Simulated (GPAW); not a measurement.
# Calculated records

## CdS (Hawleyite): optical spectrum from first principles

Symmetry: F-43m, No. 216, cubic system. Conventional cell: a = 5.833 Å, b = 5.833 Å, c = 5.833 Å, α = 90.00°, β = 90.00°, γ = 90.00°. Nearest to Cd lie 4 S at 2.53 Å. Nearest to S lie 4 Cd at 2.53 Å. Farther neighbours and most contacts between anions are not listed.

```xyz
2
Lattice="0.0000 2.9165 2.9165 2.9165 0.0000 2.9165 2.9165 2.9165 0.0000" Properties=species:S:1:pos:R:3 pbc="T T T"
Cd    0.0000    0.0000    0.0000
S     4.3748    4.3748    4.3748
```

```
method                                                                                           : DFT, PBE, plane-wave PAW (GPAW data sets), scalar-relativistic, RPA, optical limit
program                                                                                          : GPAW 26.7.0
settings                                                                                         : response mesh 10×10×10, line width 0.15 eV, local field cutoff 50 eV, cutoff 500 eV, RPA kernel
cost                                                                                             : 1 run, 8.4 s in all on 1 thread of Intel Xeon Platinum 8375C at 2.90GHz (Ice Lake), shared host (the runs of this entry)
notes                                                                                            : In this version of GPAW the matrix elements of the optical limit are incomplete, which can lower ε − 1 by up to a tenth where first-row anions or d states rule, and shift it by more in d metals. Excitons and phonon-assisted transitions are missing; PBE gaps are as a rule too small, which pulls the onset down and ε∞ up. Distinct maxima of Im ε, read by a parabola through the highest points, lie at 3.85 eV (5.2), 4.26 eV (5.3), 6.00 eV (6.6) and 7.64 eV (5.5).
electronic dielectric constant ε∞, mean over x, y and z (by symmetry where fewer were run) (RPA) : 5.93
main peak of Im epsilon, first axis                                                              : 6.00 eV
```

At this level (PBE, RPA) CdS has ε∞ = 5.93 and n = 2.53 at 1550 nm, and Im ε peaks at 6.0 eV. Local fields change the static value along x from 6.55 to 5.93 (-9 %).

[Machine, clock and banner lines and Python warnings are left out of the logs.]

[Logs are printed without paths, hosts, clocks, repeated set-up lines and the standing remarks that a program may print on its own settings, such as how far it seeks lower states.]

[Hosts, paths, dates, database ids (printed as entryN), source tags and the programs' standing remarks are cut or masked in the printed files.]
